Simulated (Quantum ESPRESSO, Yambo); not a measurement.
# BN (R3m): Bethe-Salpeter spectra with Yambo, part 2 of 5

Aim: follow the lowest exciton of BN (R3m) as the mesh is refined.

Quantum ESPRESSO 7.5 and Yambo 5.3.0; LDA and many-body steps on it, plane waves. Known limits of the many-body steps: not at the basis limit; coarse k mesh; bindings not settled in the k mesh.

So far. Step 4 (Screening and self-energy, 4×4×4 mesh, 45 bands …): The gap on the mesh goes from 4.68 eV to 6.41 eV, a correction of +1.73 eV. Step 5 (Empty states on the mesh, 4×4×4 mesh, 12 bands): On this mesh the gap is 4.679 eV.

**7. Excitons**

Light makes an electron and a hole together. The Bethe-Salpeter equation adds their screened attraction and their exchange, in a window of bands around the gap.

This step: Bethe-Salpeter equation on LDA with a scissors shift, plane waves, norm-conserving pseudopotentials.

Input file bse3.in:

```
optics
bss
bse
em1s
dipoles
rim_cut
RandQpts= 1000000
RandGvec= 1 RL
Chimod= "HARTREE"
BSKmod= "SEX"
BSEmod= "resonant"
BSSmod= "d"
BSENGexx= 20 Ry
BSENGBlk= 4 Ry
% BSEQptR
 1 | 1 |
%
% BSEBands
 3 | 5 |
%
% BEnRange
 0 | 9 | eV
%
% BDmRange
 0.1 | 0.1 | eV
%
BEnSteps= 181
% BLongDir
 1 | 0 | 0 |
%
% BndsRnXs
 1 | 12 |
%
NGsBlkXs= 4 Ry
% LongDrXs
 1 | 1 | 1 |
%
% KfnQP_E
 1.872 | 1.0 | 1.0 |
%
WRbsWF
FFTGvecs= 32 Ry
```

Command:

```bash
OMP_NUM_THREADS=1 mpirun -n 8 yambo -F bse3.in -J bse3 -C bse3 > bse3.log
```

What it wrote:

```text
 Yambo, version 5.3.0

 [02] CORE Variables Setup
 =========================

  [... cell, symmetries and grids as in the set-up ...]

  [02.05] Energies & Occupations
  ==============================

  [X] === General ===
  [X] Electronic Temperature                        :  0.000000  0.000000 [eV K]
  [X] Bosonic    Temperature                        :  0.000000  0.000000 [eV K]
  [X] Finite Temperature mode                       : no
  [X] El. density                                   :  0.43741E+24 [cm-3]
  [X] Fermi Level                                   :  3.721725 [eV]

  [X] === Gaps and Widths ===
  [X] Conduction Band Min                           :  4.679364 [eV]
  [X] Valence Band Max                              :  0.000000 [eV]
  [X] Filled Bands                                  :   4
  [X] Empty Bands                                   :   5  12
  [X] Direct Gap                                    :  5.325785 [eV]
  [X] Direct Gap localized at k                     :   7
  [X] Indirect Gap                                  :  4.679364 [eV]
  [X] Indirect Gap between kpts                     :   6   7
  [X] Last valence band width                       :  2.413250 [eV]
  [X] 1st conduction band width                     :  5.676047 [eV]

 [03] Transferred momenta grid and indexing
 ==========================================

 [BZ sampling] Q-grid is User defined and/or read from the database

 IBZ Q-points                                      :  13
 BZ  Q-points                                      :   64

 K/Q-points units:
 rlu = crystal or reduced units; cc = cartesian coordinates; iku = interal k-units

 Q [ 1]         [rlu]:  0.000000  0.000000  0.000000
 Q [ 2]         [rlu]:  0.64057E-17  0.64057E-17  0.25000
 Q [ 3]         [rlu]: -0.12811E-16 -0.12811E-16 -0.50000
 Q [ 4]         [rlu]:  0.84702E-16  0.25000      0.25000
 Q [ 5]         [rlu]: -0.66385E-17  0.25000      0.50000
 Q [ 6]         [rlu]:  0.59239E-16  0.25000     -0.25000
 Q [ 7]         [rlu]: -0.16860E-15 -0.50000     -0.50000
 Q [ 8]         [rlu]:  0.250000  0.250000  0.250000
 Q [ 9]         [rlu]:  0.250000  0.250000  0.500000
 Q [10]         [rlu]:  0.250000  0.250000 -0.250000
 Q [11]         [rlu]:  0.250000  0.500000  0.500000
 Q [12]         [rlu]:  0.250000  0.500000  0.750000
 Q [13]         [rlu]: -0.500000 -0.500000 -0.500000

  [03.01] X + BSE indexes
  =======================

   [03.01.01] Sigma indexes
   ========================

 [04] Coloumb potential Random Integration (RIM)
 ===============================================

  [04.01] RIM initialization
  ==========================

  * Diagonal components only detected *

  8 x (sBL volume)        :  0.251221 [a.u.]
  sBZ random points       :  1000000
  Points outside the sBZ  :   7988926
  RL volume               :  2.009765 [a.u.]
  Integrated volume       :  2.012551 [a.u.]

  [04.02] RIM integrals
  =====================

  Gamma point sphere radius             :  0.114455 [a.u.]
  Points outside the sphere             :   799673
  [Int_sBZ(q=0) 1/q^2]*(Vol_sBZ)^(-1/3) =:  7.599882
                                 should be <:  7.795600

  Summary of Coulomb integrals for non-metallic bands |Q|[au] RIM/Bare

  Q [1] 0.100000E-4 0.974894 * Q [8] 0.246441 0.885123
  Q [2] 0.392282 1.107236 * Q [4] 0.417288 1.083618
  Q [13] 0.492882 0.972382 * Q [9] 0.505081 1.028099
  Q [11] 0.561997 1.015175 * Q [6] 0.664387 1.039167
  Q [5] 0.708621 1.028925 * Q [10] 0.771554 1.028686
  Q [3] 0.784564 1.026305 * Q [12] 0.827251 1.013472
  Q [7] 0.834576 1.019746

 [05] External/Internal QP corrections
 =====================================

 [QP_apply] Action to be applied: USER defined scissor

  [05.01]  QP corrections report
  ==============================

  [K+QP] === General ===
  [K+QP] Electronic Temperature                     :  0.000000  0.000000 [eV K]
  [K+QP] Bosonic    Temperature                     :  0.000000  0.000000 [eV K]
[...]

 [11] Game Over & Game summary
```

On 8 MPI ranks of AMD EPYC 7B13 (Zen 3), shared host.

This step gave:

```yaml
transitions_in_the_window: 128
direct_gap_of_the_transition_levels: 7.198 eV
lowest_state: 5.890 eV
first_strong_exciton_over_a_fiftieth_of_the_strongest_listed: 5.890 eV
binding_of_the_lowest_state_below_the_direct_gap: 1.308 eV
coulomb_term_of_one_mesh_cell: 0.9907 eV
```

The binding is 1.3 times the screened Coulomb term of one mesh cell (0.99 eV), so it is not shown settled.

The lowest state lies at 5.890 eV, 1.308 eV under the direct gap.

Lines within 3 meV are set at the lowest of them, and the highest group, which the list may cut short, is left out. Exciton lines, with heights relative to the strongest:

```tsv
position (eV)	lines merged	strength, relative
5.890	2	100
6.243	1	0.0
6.682	2	6.6
6.733	1	0.0
6.924	2	0.2
6.934	1	0.0
6.998	2	8.2
7.157	1	0.0
7.160	3	0.0
7.196	1	0.3
7.200	1	0.3
7.215	1	0.0
7.221	1	0.1
7.452	1	0.0
7.825	2	1.6
7.835	1	0.0
```

The ε₂ has structure finer than the step of the table below, so its rows give means over 0.5 eV, whole bins alone (the curve runs from 0 to 9 eV). Peaks (eV: height): BSE 5.90: 58.8; no electron-hole interaction 7.20: 14.2, 7.65: 30.1, 8.20: 10.2, 8.60: 13.7.

Field along x; broadening 0.1 eV; transition window only. Limits: finite bands, cutoff and mesh; coarse k mesh; exciton not shown settled in the k mesh. The ε₂ by photon energy; means over each step:

```tsv
photon energy (eV)	BSE	no electron-hole interaction
0.5	0.0233	0.0130
1.0	0.0282	0.0150
1.5	0.0348	0.0175
2.0	0.0441	0.0206
2.5	0.0577	0.0246
3.0	0.0789	0.0301
3.5	0.114	0.0375
4.0	0.182	0.0482
4.5	0.335	0.0645
5.0	0.833	0.0910
5.5	5.66	0.139
6.0	26.7	0.245
6.5	3.62	0.592
7.0	3.66	5.54
7.5	0.771	15.0
8.0	0.637	7.71
8.5	0.260	7.85
```

**8. Triplet (no exchange term)**

bse4.in, as its differences from bse3.in of step 7:

```diff
@@ -12,3 +12,3 @@
 BSSmod= "d"
-BSENGexx= 20 Ry
+BSENGexx= 1 RL
 BSENGBlk= 4 Ry
```

Command:

```bash
OMP_NUM_THREADS=1 mpirun -n 8 yambo -F bse4.in -J bse4,bse3_W -C bse4 > bse4.log
```

What it wrote:

```text
 Yambo, version 5.3.0

 [02] CORE Variables Setup
 =========================

  [... cell, symmetries and grids as in the set-up ...]

  [02.05] Energies & Occupations
  ==============================

  [X] === General ===
  [X] Electronic Temperature                        :  0.000000  0.000000 [eV K]
  [X] Bosonic    Temperature                        :  0.000000  0.000000 [eV K]
  [X] Finite Temperature mode                       : no
  [X] El. density                                   :  0.43741E+24 [cm-3]
  [X] Fermi Level                                   :  3.721725 [eV]

  [X] === Gaps and Widths ===
  [X] Conduction Band Min                           :  4.679364 [eV]
  [X] Valence Band Max                              :  0.000000 [eV]
  [X] Filled Bands                                  :   4
  [X] Empty Bands                                   :   5  12
  [X] Direct Gap                                    :  5.325785 [eV]
  [X] Direct Gap localized at k                     :   7
  [X] Indirect Gap                                  :  4.679364 [eV]
  [X] Indirect Gap between kpts                     :   6   7
  [X] Last valence band width                       :  2.413250 [eV]
  [X] 1st conduction band width                     :  5.676047 [eV]

 [03] Transferred momenta grid and indexing
 ==========================================

 IBZ Q-points                                      :  13
 BZ  Q-points                                      :   64

 K/Q-points units:
 rlu = crystal or reduced units; cc = cartesian coordinates; iku = interal k-units

 Q [ 1]         [rlu]:  0.000000  0.000000  0.000000
 Q [ 2]         [rlu]:  0.64057E-17  0.64057E-17  0.25000
 Q [ 3]         [rlu]: -0.12811E-16 -0.12811E-16 -0.50000
[...]

 [11] Game Over & Game summary
[key lines of the parts left out:]
```

The lowest triplet lies at 5.804 eV; without spin-orbit coupling triplets are dark, so no spectrum is read.

**9. Empty states on the mesh, 6×6×6 mesh, 12 bands**

This step: Quantum ESPRESSO 7.5; DFT, LDA, plane waves, norm-conserving pseudopotentials.

Input file pw.in:

```
&control
  calculation = 'nscf'
  prefix = 'x'
  outdir = 'o'
  pseudo_dir = 'pseudo'
/
&system
  ibrav = 0
  nat = 2
  ntyp = 2
  ecutwfc = 72.0
  nbnd = 12
  force_symmorphic = .true.
/
&electrons
  conv_thr = 1e-9
  electron_maxstep = 80
  diago_full_acc = .true.
  diago_thr_init = 5e-6
/
ATOMIC_SPECIES
  B 10.81 B.upf
  N 14.007 N.upf
CELL_PARAMETERS angstrom
  1.2511217832 0.7223354983 3.3729344033
  -1.2511217832 0.7223354983 3.3729344033
  0.0000000000 -1.4446709967 3.3729344033
ATOMIC_POSITIONS crystal
  B 0.9996712000 0.9996712000 0.9996712000
  N 0.3327618000 0.3327618000 0.3327618000
K_POINTS automatic
  6 6 6 0 0 0
```

Command:

```bash
OMP_NUM_THREADS=1 mpirun -n 8 pw.x -nk 4 -in pw.in > pw.out
```

What it wrote:

```text
[banner, memory and clock lines left out]
Program PWSCF v.7.5 starts

     Atomic positions and unit cell read from directory:
     o/x.save/

     Message from routine setup:
     using ibrav=0 with symmetry is DISCOURAGED, use correct ibrav instead

     bravais-lattice index     =            0
     lattice parameter (alat)  =       6.9340  a.u.
     unit-cell volume          =     123.4225 (a.u.)^3
     number of atoms/cell      =            2
     number of atomic types    =            2
     number of electrons       =         8.00
[...]
-13.2855   0.0669   2.9699   2.9699   9.1529  15.9408  15.9408  17.2190
    19.1073  29.9463  31.7104  33.4097

          k =-0.0000-0.2822 0.0604 (  1283 PWs)   bands (ev):

   -12.7404   0.6483   1.0192   2.0812  10.1696  15.4893  15.7832  18.1315
    20.5258  27.1745  29.7579  31.0624

          k =-0.0000-0.5644 0.1209 (  1274 PWs)   bands (ev):

   -11.2685  -2.5663   0.7229   2.2880  11.4595  13.0478  15.7397  21.3934
    22.9002  24.2177  26.9599  29.0115

          k = 0.0000 0.8466-0.1813 (  1278 PWs)   bands (ev):

     [... further k-points ...]

     highest occupied, lowest unoccupied level (ev):     4.2693    8.4011

     XML data file, pseudopotentials, collected wavefunctions
```

The job ended after 1.8 s (8 MPI ranks; peak memory 0.05 GiB; 12 s of CPU time).

This step gave:

| Property | Result |
| --- | --- |
| gap | 4.132 eV |
| k of the valence top | 0, 0.3333, -0.3333 |
| k of the conduction bottom | 0, -0.5, -0.5 |
| least direct gap | 4.588 eV |
| k points computed | 32 |
| lowest point of the top converged band, above the valence top | 23.53 eV |

On this mesh the gap is 4.132 eV.

**10. Conversion and set-up**

This step: Yambo 5.3.0; conversion and set-up on LDA, plane waves, norm-conserving pseudopotentials.

Command:

```bash
(cd o/x.save; p2y > p2y.log; mv SAVE ../..); yambo > setup.log
```

What it wrote:

```text
 Yambo, version 5.3.0

 [02] CORE Variables Setup
 =========================

  [02.01] Unit cells
  ==================

  Cell kind             :  Unknown
  Atoms in the cell     :  B  N
  number of B  atoms    :  1
  number of N  atoms    :  1

  List of atomic masses
  Mass of B     :  10.81000
  Mass of N     :  14.00700

  List of atomic coordinates    : [cc]
  B1       :  0.16754E-15 -0.18891E-09   19.115      order 1
  N1       :  0.64122E-17 -0.62883E-10   6.3630      order 2

  Alat factors          :  6.373922  6.373922  6.373922 [a.u.]
[...]
Q [ 1]         [rlu]:  0.000000  0.000000  0.000000
 Q [ 2]         [rlu]:  0.29780E-16  0.29780E-16  0.16667
 Q [ 3]         [rlu]:  0.18127E-16  0.18127E-16  0.33333
[...]
Q [ 8]         [rlu]:  0.28643E-16  0.16667     -0.33333
 Q [ 9]         [rlu]:  0.13367E-16  0.16667     -0.16667
 Q [10]         [rlu]:  0.84111E-16  0.33333      0.33333
     [... 20 further rows ...]
 Q [31]         [rlu]:  0.333333  0.500000  0.666667
 Q [32]         [rlu]: -0.500000 -0.500000 -0.500000

  [03.01] X indexes
  =================

   [03.01.01] Sigma indexes
   ========================

 [06] Game Over & Game summary
```

[end of part 2 of 5]

[Paths, hosts, dates, memory and timing lines, banners, echoed tables and standing remarks are left out of the program output.]

[Logs are printed without paths, hosts, clocks, repeated set-up lines and the standing remarks that a program may print on its own settings, such as how far it seeks lower states.]

[Runs of the session that timed out or met a known fault of the program may be left out.]

[Hosts, paths, dates, database ids (printed as entryN), source tags and the programs' standing remarks are cut or masked in the printed files.]
